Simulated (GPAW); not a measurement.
Entries from a set of simulations; values are calculated unless marked as measured.

## Cs2SnBr6 (Fm-3m): G0W0 with GPAW, start to end

The structure is cubic, space group Fm-3m (No. 225). The conventional cell has a = 10.986 Å, b = 10.986 Å, c = 10.986 Å, α = 90.00°, β = 90.00°, γ = 90.00°. Nearest to Cs lie 12 Br at 3.89 Å. Nearest to Sn lie 6 Br at 2.63 Å. Br has 1 Sn at 2.63 Å and 4 Cs at 3.89 Å nearest. Farther neighbours and most contacts between anions are not listed.

| Property | Result |
| --- | --- |
| method | DFT, LDA, plane waves, PAW (and 1 further level or step) |
| program | GPAW 26.7.0 |
| settings of one run | cutoff 450 eV, GPAW PAW setups 1.2.1 data release, 2×2×2 k-mesh, nbands 1533 |
| notes | The cell and positions are those that the Materials Project relaxed with its own functionals (PBE, PBE+U or r2SCAN), kept fixed. Limits: no spin-orbit coupling. Bands and cutoff are finite, so the gap is not at the basis limit. The miss can reach some tenths of an eV and take either sign; the mesh is an error of its own. The 2×2×2 mesh is coarse for this cell, which bears on the long-range parts of exchange and screening. |
| LDA gap | 1.24 eV, direct |
| G0W0 gap on the mesh | 3.43 eV |
| GW settings | 2×2×2 mesh, 708 bands, screening to 96 eV, Godby-Needs plasmon pole |
| known limits | not at the basis limit; no spin-orbit coupling; coarse k mesh |

G0W0 moves the gap on the mesh from 1.24 eV to 3.43 eV (+2.20 eV), with Z of 0.80 and 0.82 at the edges. Only 1 of the mesh's irreducible points was corrected, so a valley elsewhere could overtake.

Wall times in the study that this comes from, which may hold more runs than are used here (GPAW, LDA, Cs2SnBr6, 9 atoms, cutoff 450 eV), on shared hosts:

| run | k-mesh | bands | screening cutoff | frequencies | hardware | wall time |
| --- | --- | --- | --- | --- | --- | --- |
| SCF | 4×4×4 | – | – | – | 4 MPI ranks of Intel Xeon 6975P-C (Granite Rapids) | 74 s |
| bands | – | – | – | – | 4 MPI ranks of Intel Xeon 6975P-C (Granite Rapids) | 2.6 min |
| states at fixed density | 2×2×2 | 1533 | – | – | 3 MPI ranks of Intel Xeon 6975P-C (Granite Rapids) | 4.4 min |
| G0W0 | 2×2×2 | 708 | 96 eV | plasmon pole | 4 MPI ranks of Intel Xeon 6975P-C (Granite Rapids) | 4 min |

Each time is that of one step. Some steps read the files of earlier runs, which need not all be listed here.

[Runs of the session that timed out or met a known fault of the program may be left out.]

[Hosts, paths, dates, database ids (printed as entryN), source tags and the programs' standing remarks are cut or masked in the printed files.]
